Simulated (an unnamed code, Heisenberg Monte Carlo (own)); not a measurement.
# From J_ij to an ordering temperature, by hand: SrVO3

Given the computed couplings of SrVO3, work out by hand what they imply, and check the program's own numbers.

Method: PBE with U = 3.2 eV on V d; plane-wave spin-polarised DFT, collinear, default PAW files, exchange couplings from one run's states, in the unnamed code.

In doubt: couplings from runs with rigid moments are approximate, which bears on exchange couplings and what follows from them; warnings of the run leave room for a lower electronic state (unnamed code), so energies may not be the lowest and differences between runs may mislead.

**1. The structure**

The structure is cubic, space group Pm-3m (No. 221). The conventional cell has a = 3.841 Å, b = 3.841 Å, c = 3.841 Å, α = 90.00°, β = 90.00°, γ = 90.00°. Sr has 12 O at 2.72 Å nearest. V has 6 O at 1.92 Å nearest. Nearest to O lie 2 V at 1.92 Å and 4 Sr at 2.72 Å. Farther neighbours and most contacts between anions are not listed.

**2. Given**

Input file input.yaml:

```yaml
crystal:
  lattice:
    - [7.6818, 0.0, 0.0]
    - [3.8409, 3.8409, 0.0]
    - [3.8409, 0.0, 3.8409]
  atoms:
    - { symbol: Sr, position: [0.75, 0.5, 0.5] }
    - { symbol: Sr, position: [0.25, 0.5, 0.5] }
    - { symbol: V, position: [0.0, 0.0, 0.0], spin: 0.8 }
    - { symbol: V, position: [0.5, 0.0, 0.0], spin: -0.8 }
    - { symbol: O, position: [0.25, 0.0, 0.0] }
    - { symbol: O, position: [0.75, 0.0, 0.0] }
    - { symbol: O, position: [0.75, 0.5, 0.0] }
    - { symbol: O, position: [0.25, 0.5, 0.0] }
    - { symbol: O, position: [0.75, 0.0, 0.5] }
    - { symbol: O, position: [0.25, 0.0, 0.5] }
magnetization:
  spin_polarized: true
kpoints:
  mp_grid: { grid: [4, 8, 8] }
  band_path:
    path:
      - [0.0, 0.0, 0.0]
      - [0.0, 0.5, 0.0]
      - [0.25, 0.625, 0.25]
      - [0.75, 0.75, 0.375]
      - [0.0, 0.0, 0.0]
      - [0.5, 0.5, 0.5]
      - [0.5, 0.75, 0.25]
    npoints: 11
hamiltonian:
  xc: pbe
  hubbard:
    sites: [{ species: V, l: d, u_eff: 3.2, starting_ns: occupation_matrices }]
    projectors: ortho-atomic
scf:
  occupations: { method: fermi_dirac, width: 0.02 }
  lower_state_search: "off"
output:
  write_bands: true
  eigenstates:
    nscf_kmesh: { grid: [4, 8, 8] }
    top_band: c82
    exchange_couplings: { magnetic: [{ species: V }], moments: rigid }
checkpoint:
  read: ground.run
```

The run is started by

```sh
$ dft run input.yaml --threads 4 --pin off --max-ram 8192MiB --backend cpu --events-out ev --progress --plain --runs-dir out
```

Numbers of over 12 decimals in the logs are rounded to 6 here.

The program printed:

```text
[...]
k-point 1 ↑: bands = [... 37 lower, 10.4174, 10.4531, 10.6263, 10.7686, 12.0135, 12.1964, 13.8846, 14.1614, ... 7 higher]
  k-point 2 ↑: bands = [... 37 lower, 9.9394, 9.9505, 10.5913, 10.9867, 12.3640, 12.8031, 13.9218, 13.9928, ... 7 higher]
  k-point 77 ↓: bands = [... 37 lower, 9.6713, 9.9930, 9.9936, 11.3102, 12.9502, 12.9874, 13.5812, 13.6176, ... 7 higher]
Occupation matrices written to <dir>
[key lines of the parts left out:]
SCF converged after 12 iterations
Magnetization: 0.0000 μB (41.0000 up, 41.0000 down)
Free energy (F): -16323.999153 eV
Fermi energy:    11.673431 eV
```

It took 81 s on 4 threads of Intel Xeon Platinum 8259CL at 2.50GHz (Skylake/Cascade Lake), shared host; peak memory 1.9 GiB.

This run about the antiferromagnetic state, at rigid moments, gave the couplings below. The convention is E = −Σ J_ij e_i·e_j over ordered pairs of unit vectors, so every pair counts twice and J > 0 favours parallel moments. The V atoms that carry the moments see the same couplings, so one of them stands for all; s is +1 for neighbours whose moment is parallel in this state and −1 for opposed ones.

```csv
distance (Å),neighbours z,s,J (meV)
3.84,6,-1,-3.48
5.43,6,+1,0.232
5.43,6,+1,0.0936
6.65,6,-1,-0.166
6.65,2,-1,-0.227
7.68,6,+1,0.0956
```

Shells beyond 7.68 Å are left out: from this cut on the running sum stays, over the next shells, within 2.5 % of the sum out to 10.9 Å, so closeness to the program's value is partly built in; the exercise shows the formula.

**3. The molecular field**

In mean field each spin sees h = 2 J₀ m along its own direction, with J₀ = Σ z s J (the 2 comes from counting each pair twice). For classical unit spins m = coth x − 1/x with x = h/k_BT, which is x/3 for small x, so order sets in at k_BT = 2 J₀/3.

| distance (Å) | z × s × J | term (meV) | running J₀ (meV) | 2 J₀/3k_B (K) |
| --- | --- | --- | --- | --- |
| 3.84 | 6 × (-1) × (-3.48) | 20.9 | 20.9 | 162 |
| 5.43 | 6 × (+1) × (0.232) | 1.39 | 22.3 | 172 |
| 5.43 | 6 × (+1) × (0.0936) | 0.562 | 22.8 | 177 |
| 6.65 | 6 × (-1) × (-0.166) | 0.996 | 23.8 | 184 |
| 6.65 | 2 × (-1) × (-0.227) | 0.454 | 24.3 | 188 |
| 7.68 | 6 × (+1) × (0.0956) | 0.574 | 24.9 | 192 |

With k_B = 0.08617 meV/K: T = 2 × 24.86 / (3 × 0.08617) = 192 K. The program, summing all shells, gives 196 K.

**4. A check against total energies**

The energy of a collinear order is −Σ z s J a spin, with the signs s of that order. Summed by program over every pair out to 10.9 Å, against the free energies of self-consistent runs at a smearing of 0.02 eV (meV a magnetic atom, above «antiferro q=(1/2,1/2,1/2) +−»; q in fractions of the reciprocal vectors of the smallest cell; some runs did not keep their typed orbital occupations):

| typed order | from the couplings | self-consistent | largest moment (μB) |
| --- | --- | --- | --- |
| antiferro q=(0,1/2,1/2) +− | 19.9 | 20.1 | 0.76 |
| antiferro q=(0,0,1/2) +− | 31.2 | 25.4 | 0.81 |
| ferro + | 45.5 | 32.4 | 0.85 |

**5. Outcome**

| Property | Result |
| --- | --- |
| J₀ from the table | 24.9 meV |
| mean-field temperature by hand | 192 K |
| mean-field temperature of the program | 196 K |

**Reading.** The table gives J₀ = 24.9 meV and a mean-field temperature of 192 K, 2.0 % from the program's value. Summed by distance, the neighbours at 3.84 Å support the order most, with 20.9 meV. The couplings miss the energies of the other orders by up to 41 %; leaving out the last 1 Å of pairs moves the sums by under 0.01 meV. Fluctuations lower the estimate: 145 K by Tyablikov, 140 K by Monte Carlo (own code), smoothed heat-capacity peak and 155 K by its susceptibility peak, against 196 K in mean field.

Caveats: Couplings at another state differ pair by pair by 25 % of their summed size (both at rigid moments), so a Heisenberg model is only rough here. In sibling runs with other settings (doping; 5 of 5 at rigid moments) this order has 141 K in mean field; it is not, or not firmly, in 4 (-0.2 electrons a cell, -0.5 electrons a cell, +0.5 electrons a cell and +1 electrons a cell). This exercise is set only for crystals whose listed pairs give the program's mean-field value within 4 %, so that agreement is no test of the method. Temperatures are for classical spins of fixed length. Couplings at rigid moments can miss size and sign. The cell is a database entry; whether it is the phase that this substance takes at low temperature was not checked, so the results belong to this structure alone. Left out of this account: 2 Monte Carlo runs that failed a check (kept pairs that miss the full mean field or do not join the spins in all directions, a cold end out of equilibrium, or a doubtful anisotropy). The program's own search for lower states was off in the run that this rests on.

[Logs and program files are shortened in this print: banners, set-up blocks, solver, clock and traceback lines can be left out without a mark of their own.]

[Logs are printed without paths, hosts, clocks, repeated set-up lines and the standing remarks that a program may print on its own settings, such as how far it seeks lower states.]

[Hosts, paths, dates, database ids (printed as entryN), source tags and the programs' standing remarks are cut or masked in the printed files.]

[Where a cell is said to come from a database of computed structures, the database is the Materials Project.]
